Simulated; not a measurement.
# GeS: valence-band photoemission, part 3 of 3

Wanted: projected DOS of GeS, weighted into photoemission and X-ray emission spectra, at several levels of theory.

What experiments report for this system:
- Band energy, separation of the valence valley along Gamma-Y from the VBM (magnitude, approximate): 0.5 eV (ARPES, 27 eV photons; freshly cleaved single crystal; 93 K; read off the ARPES map at a single photon energy (27 eV); out-of-plane dispersion shifts the bands). “Unraveling electronic structure of GeS through ARPES and its correlation with anisotropic optical and transport behavior”, 2024, arxiv:2405.14817.

DFT, PBE, plane-wave PAW, default files, scalar-relativistic (the session's first sound run).

So far, gap on the k-mesh (eV): step 2 (the base run, PBE) 1.13; step 4 (norm-conserving files, PBE norm-conserving) 1.12; step 5 (a coarser DOS mesh, PBE) 1.13.

## Step 6: Other settings: scf.mixing.preconditioner = "kerker"

This step: DFT, PBE, plane-wave PAW, default files, scalar-relativistic; changed: scf.mixing.preconditioner = "kerker".

Some settings are changed to see whether the read-outs move.

Input file input.yaml:

```yaml
crystal:
  lattice:
    - [10.481, 0.0, 0.0]
    - [0.0, 3.646, 0.0]
    - [0.0, 0.0, 4.299]
  atoms:
    - { symbol: Ge, position: [0.8779, 0.75, 0.8723] }
    - { symbol: Ge, position: [0.6221, 0.25, 0.3723] }
    - { symbol: Ge, position: [0.3779, 0.75, 0.6277] }
    - { symbol: Ge, position: [0.1221, 0.25, 0.1277] }
    - { symbol: S, position: [0.1505, 0.75, 0.4977] }
    - { symbol: S, position: [0.3495, 0.25, 0.9977] }
    - { symbol: S, position: [0.6505, 0.75, 0.0023] }
    - { symbol: S, position: [0.8495, 0.25, 0.5023] }
kpoints:
  mp_grid: { grid: [4, 6, 6] }
scf:
  occupations: { method: fermi_dirac, width: 0.02 }
  n_extra_bands: 20
  mixing: { preconditioner: kerker }
hamiltonian:
  xc: pbe
  pseudopotentials: { kind: paw }
output:
  forces: true
  stress: true
  dos:
    projected: true
    de: 0.05
    e_range: [-36, 12]
    nscf_kmesh: { grid: [4, 12, 10] }
```

On the command line:

```sh
$ dft run input.yaml --threads 2 --pin off --max-ram 4096MiB --backend cpu --events-out ev --progress --plain --runs-dir out
```

Numbers of over 12 decimals in the logs are rounded to 6 here.

Output:

```text
[...]
Crystal: 8 atoms, lattice volume = 164.281 Å³
Basis set: ecut = 420 eV, 3225 PW (Γ), exchange–correlation on 144×50×60 points (8 copies of the dense FFT grid, shifted against one another)
Bands: 60, of which v1, the nominal top of the filled ones, is band 40 counted from 1 (39 counted from 0)
Symmetry: 8 space group operations
[...]
k-points: 48 of 144
[...]
SCF iter   1: F=—  HF=-20790.271481 eV  |F-HF|=—  |Δ(HF+E_count)|=         —  Δρ=1.93e-3  dr2=1.03e-2  ethr=1.77e-3  ⟨swp⟩=6.0  Hψ=11861  notcnv=0  defer=184
[...]
SCF iter   7: F=-20790.268335 eV  HF=-20790.268335 eV  |F-HF|=1.34e-8  |Δ(HF+E_count)|=   3.40e-7  Δρ=4.06e-6  dr2=3.82e-8  ethr=1.25e-10  ⟨swp⟩=10.9  Hψ=13556  notcnv=0
SCF 1 converged in 7 iterations: F = -20790.268335 eV  dr2 = 3.82e-8
[...]
SCF converged after 7 iterations
Free energy (F): -20790.268335 eV
[...]
Internal energy: -20790.268335 eV  (E = F + TS)
E sigma→0 (E₀):  -20790.268335 eV
Fermi energy:    8.133998 eV
[...]
--- Forces (eV/Å), atoms counted from 1 ---
  atom   1  Ge     0.10352296     0.00000000     0.11220799
  atom   2  Ge    -0.10352296     0.00000000     0.11220799
  atom   3  Ge     0.10352296    -0.00000000    -0.11220799
  atom   4  Ge    -0.10352296    -0.00000000    -0.11220799
  atom   5  S     -0.05687466     0.00000000     0.11394892
  atom   6  S      0.05687466     0.00000000     0.11394892
  atom   7  S     -0.05687466    -0.00000000    -0.11394892
  atom   8  S      0.05687466    -0.00000000    -0.11394892
  max |Σ_I F_I| component: 1.39e-17 eV/Å
--- Stress (GPa, compression-positive) ---
        2.196988       0.000000      -0.000000
        0.000000       2.609377      -0.000000
       -0.000000      -0.000000       2.412453
  P = ⅓ Tr σ = 2.4063 GPa (24.063 kbar)
--- Band table (eV; the first three rows and the last of 48) ---
  k-point 0: bands = [... 36 lower, 5.8987, 6.7171, 6.7244, 7.5650, 8.6938, 10.1415, 10.3472, 10.6165, ... 16 higher]
  k-point 1: bands = [... 36 lower, 5.9853, 6.2575, 7.1528, 7.4569, 8.8331, 9.9523, 10.3689, 10.4340, ... 16 higher]
  k-point 2: bands = [... 36 lower, 5.9719, 7.0998, 7.1671, 7.5387, 9.1539, 9.4736, 9.6892, 10.1480, ... 16 higher]
  k-point 47: bands = [... 36 lower, 6.1297, 6.1297, 6.1297, 6.1297, 10.4084, 10.4084, 10.4084, 10.4084, ... 16 higher]
```

Run time: 36 s. Hardware: 2 threads of Arm Neoverse V2, shared host; peak memory 0.78 GiB.

This step gave:

```yaml
share_of_occupied_states_in_no_projected_shell: 0.0035 of the occupied states in the window
```

The DOS has structure finer than the step of the table below, so its rows give means over 1 eV, whole bins alone (the curve runs from -25.9 to 8.45 eV). Peaks (eV: height): total -24.4: 400; S 3p -3.6: 3.71, -2.8: 4.21, -2.3: 5.41, -1.2: 3.80; Ge 4p -4.1: 1.61, -1.2: 1.64, 2.7: 4.10, 3.5: 4.07; Ge 4s -13.0: 0.470, -8.2: 3.20, -7.5: 1.87, -0.6: 1.17; S 3s -12.6: 8.12.

The DOS by E, zero at the valence-band maximum; means over each step; values in states/eV/cell:

```csv
E (eV),total,S 3p,Ge 4p,Ge 4s,S 3s,Ge 3d
-25,0,0,0,0,0,0
-24,40.0,0.0147,0.00281,2.7e-4,0.00979,40.0
-23,0,0,0,0,0,0
-22,0,0,0,0,0,0
-21,0,0,0,0,0,0
-20,0,0,0,0,0,0
-19,0,0,0,0,0,0
-18,0,0,0,0,0,0
-17,0,0,0,0,0,0
-16,0,0,0,0,0,0
-15,0.0605,8.4e-4,0.00487,0.0174,0.0374,0
-14,2.08,0.0583,0.366,0.381,1.27,9.6e-4
-13,4.95,0.0872,0.788,0.374,3.68,0.00759
-12,0.910,0.00640,0.118,0.0298,0.753,0.00179
-11,0,0,0,0,0,0
-10,0,0,0,0,0,0
-9,1.00,0.313,0.0520,0.584,0.0485,0
-8,4.24,1.28,0.232,2.42,0.294,0.00108
-7,1.84,0.578,0.118,0.872,0.264,7.4e-4
-6,0.830,0.235,0.0887,0.355,0.149,0
-5,2.79,1.57,0.946,0.176,0.0875,0.00126
-4,4.93,3.13,1.50,0.180,0.0968,0.00304
-3,5.19,3.57,1.28,0.188,0.0968,0.00327
-2,5.20,3.56,1.13,0.383,0.0610,0.00293
-1,4.69,2.59,1.08,0.883,0.0652,0.00121
0,1.28,0.744,0.181,0.325,0.00951,0
1,0.221,0.0353,0.133,0.0184,0.0239,0
2,3.83,0.758,2.24,0.274,0.319,6.5e-4
3,6.01,1.35,3.58,0.190,0.269,9.3e-4
4,5.73,1.27,3.48,0.0996,0.152,6.9e-4
5,4.90,1.15,2.76,0.0705,0.116,5.3e-4
6,2.90,0.694,1.54,0.0436,0.0713,0
7,3.04,0.291,0.555,0.0221,0.0231,0
```

The two runs compared:

```csv
quantity,this run,base run,difference
gap on the k-mesh (eV),1.1288,1.1288,-3.8e-5
```

The gap on the k-mesh moves by 0.00 eV at most against the base run, and the converged energy is the same to the last digits.

## Step 7: Other settings: basis.ecutrho_ratio = 12

This step: DFT, PBE, plane-wave PAW, default files, scalar-relativistic; changed: basis.ecutrho_ratio = 12.

Some settings are changed to see whether the read-outs move.

Changes to input.yaml since step 6:

```diff
@@ -19,3 +19,2 @@
   n_extra_bands: 20
-  mixing: { preconditioner: kerker }
 hamiltonian:
@@ -31 +30,3 @@
     nscf_kmesh: { grid: [4, 12, 10] }
+basis:
+  ecutrho_ratio: 12
```

Output:

```text
[...]
Crystal: 8 atoms, lattice volume = 164.281 Å³
Basis set: ecut = 420 eV, 3225 PW (Γ), exchange–correlation on 250×90×100 points (8 copies of the dense FFT grid, shifted against one another)
Bands: 60, of which v1, the nominal top of the filled ones, is band 40 counted from 1 (39 counted from 0)
Symmetry: 8 space group operations
[...]
k-points: 48 of 144
[...]
SCF iter   1: F=—  HF=-20790.271830 eV  |F-HF|=—  |Δ(HF+E_count)|=         —  Δρ=1.94e-3  dr2=1.03e-2  ethr=1.77e-3  ⟨swp⟩=6.0  Hψ=11862  notcnv=0  defer=184
[...]
SCF iter   6: F=-20790.268310 eV  HF=-20790.268310 eV  |F-HF|=8.25e-9  |Δ(HF+E_count)|=   1.95e-7  Δρ=5.36e-6  dr2=3.38e-8  ethr=1.25e-10  ⟨swp⟩=11.0  Hψ=13724  notcnv=0
SCF 1 converged in 6 iterations: F = -20790.268310 eV  dr2 = 3.38e-8
[...]
SCF converged after 6 iterations
Free energy (F): -20790.268310 eV
[...]
Internal energy: -20790.268310 eV  (E = F + TS)
E sigma→0 (E₀):  -20790.268310 eV
Fermi energy:    8.134013 eV
[...]
--- Forces (eV/Å), atoms counted from 1 ---
  atom   1  Ge     0.10355343     0.00000000     0.11222004
  atom   2  Ge    -0.10355343     0.00000000     0.11222004
  atom   3  Ge     0.10355343    -0.00000000    -0.11222004
  atom   4  Ge    -0.10355343    -0.00000000    -0.11222004
  atom   5  S     -0.05687427     0.00000000     0.11397513
  atom   6  S      0.05687427     0.00000000     0.11397513
  atom   7  S     -0.05687427    -0.00000000    -0.11397513
  atom   8  S      0.05687427    -0.00000000    -0.11397513
  max |Σ_I F_I| component: 2.78e-17 eV/Å
--- Stress (GPa, compression-positive) ---
        2.196991       0.000000      -0.000000
        0.000000       2.609629      -0.000000
       -0.000000      -0.000000       2.412575
  P = ⅓ Tr σ = 2.4064 GPa (24.064 kbar)
--- Band table (eV; the first three rows and the last of 48) ---
  k-point 0: bands = [... 36 lower, 5.8986, 6.7171, 6.7244, 7.5650, 8.6938, 10.1415, 10.3472, 10.6165, ... 16 higher]
  k-point 1: bands = [... 36 lower, 5.9853, 6.2575, 7.1528, 7.4569, 8.8331, 9.9523, 10.3689, 10.4340, ... 16 higher]
  k-point 2: bands = [... 36 lower, 5.9719, 7.0998, 7.1671, 7.5387, 9.1539, 9.4736, 9.6893, 10.1480, ... 16 higher]
  k-point 47: bands = [... 36 lower, 6.1297, 6.1297, 6.1297, 6.1297, 10.4084, 10.4084, 10.4084, 10.4084, ... 16 higher]
```

Elapsed: 36 s, on 2 threads; peak memory 0.95 GiB.

The two runs compared:

```csv
quantity,this run,base run,difference
gap on the k-mesh (eV),1.1288,1.1288,-7.3e-7
```

The gap on the k-mesh moves by 0.00 eV at most against the base run, so this change doesn't matter for them.

## Step 8: Results

```
least gap on the mesh and the path                           : 1.13 eV
strongest listed peak within 13 eV of the zero, at 1486.7 eV : 12.8 eV binding, mostly S 3s
strongest listed peak within 13 eV of the zero, at 21.2 eV   : 2.3 eV binding, mostly S 3p
PBE (54 s on 2 threads)                                      : gap 1.13 eV, highest Al Kα peak within 13 eV at 12.8 eV (S 3s)
norm-conserving files (3.7 min on 2 threads)                 : gap 1.12 eV, highest Al Kα peak within 13 eV at 12.7 eV (S 3s)
coarse-dos (15 s on 2 threads)                               : gap 1.13 eV on a coarse mesh, an upper bound, highest Al Kα peak within 13 eV at 12.7 eV (S 3s)
other settings (36 s on 2 threads)                           : gap 1.13 eV, highest Al Kα peak within 13 eV at 12.6 eV (S 3s)
other settings #2 (36 s on 2 threads)                        : gap 1.13 eV, highest Al Kα peak within 13 eV at 12.8 eV (S 3s)
```

**Reading.** GeS is an insulator or semiconductor at the base level (gap 1.13 eV), and its valence spectrum changes with photon energy as the shells' cross sections do. At 21.2 eV the valence spectrum has its highest listed peaks within 10.8 eV at 1.1 eV (S 3p), 2.3 eV (S 3p) and 3.6 eV (S 3p). At 1486.7 eV the valence spectrum has its highest listed peaks within 13 eV at 1.1 eV (mixed, S 3p leading), 2.3 eV (S 3p), 3.6 eV (S 3p), 8.1 eV (Ge 4s) and 12.8 eV (S 3s), and the deeper Ge 3d line at 24.4 eV is higher still (without the spin–orbit splitting that a measurement shows). The shell named is the one with most of the intensity, cross sections included, not always the one with most states there. In the main run, from 1486.7 eV towards hard X-rays the Ge 4s share grows by 21 points, as its cross section falls more slowly with photon energy than those of the shells it gains on. With potentials nc, the gap on the path stays within 0.02 eV. With coarser mesh for the DOS, the gap stays within 0.02 eV. No difference from the measured values is worked out, since they weren't matched one to one with these outputs. At 21.2 eV the area is led by S 3p (80 %), at 5950 eV by Ge 3d (43 %), a shell that the model's window at 21.2 eV leaves out. These are Kohn–Sham levels; self-energy shifts and satellites are missing. Semilocal functionals underbind filled localised shells, so the Ge 3d peak should lie deeper in a measurement, and spin–orbit coupling splits d and f lines of heavy atoms. Each run has its own recipe for the spectra (widths, photon energies, in some runs the light), so peak heights and places can differ between runs for that reason too. Semilocal Kohn–Sham gaps are too small as a rule.

[Logs are printed without paths, hosts, clocks, repeated set-up lines and the standing remarks that a program may print on its own settings, such as how far it seeks lower states.]

[Hosts, paths, dates, database ids (printed as entryN), source tags and the programs' standing remarks are cut or masked in the printed files.]

[Maps of the electrostatic potential energy from the program leave out the sawtooth potential of an applied field or a dipole correction, so their vacuum need not be flat; work functions include it.]

[Peak lists hold at most the 14 tallest peaks of each spectrum; further lines can be left out.]
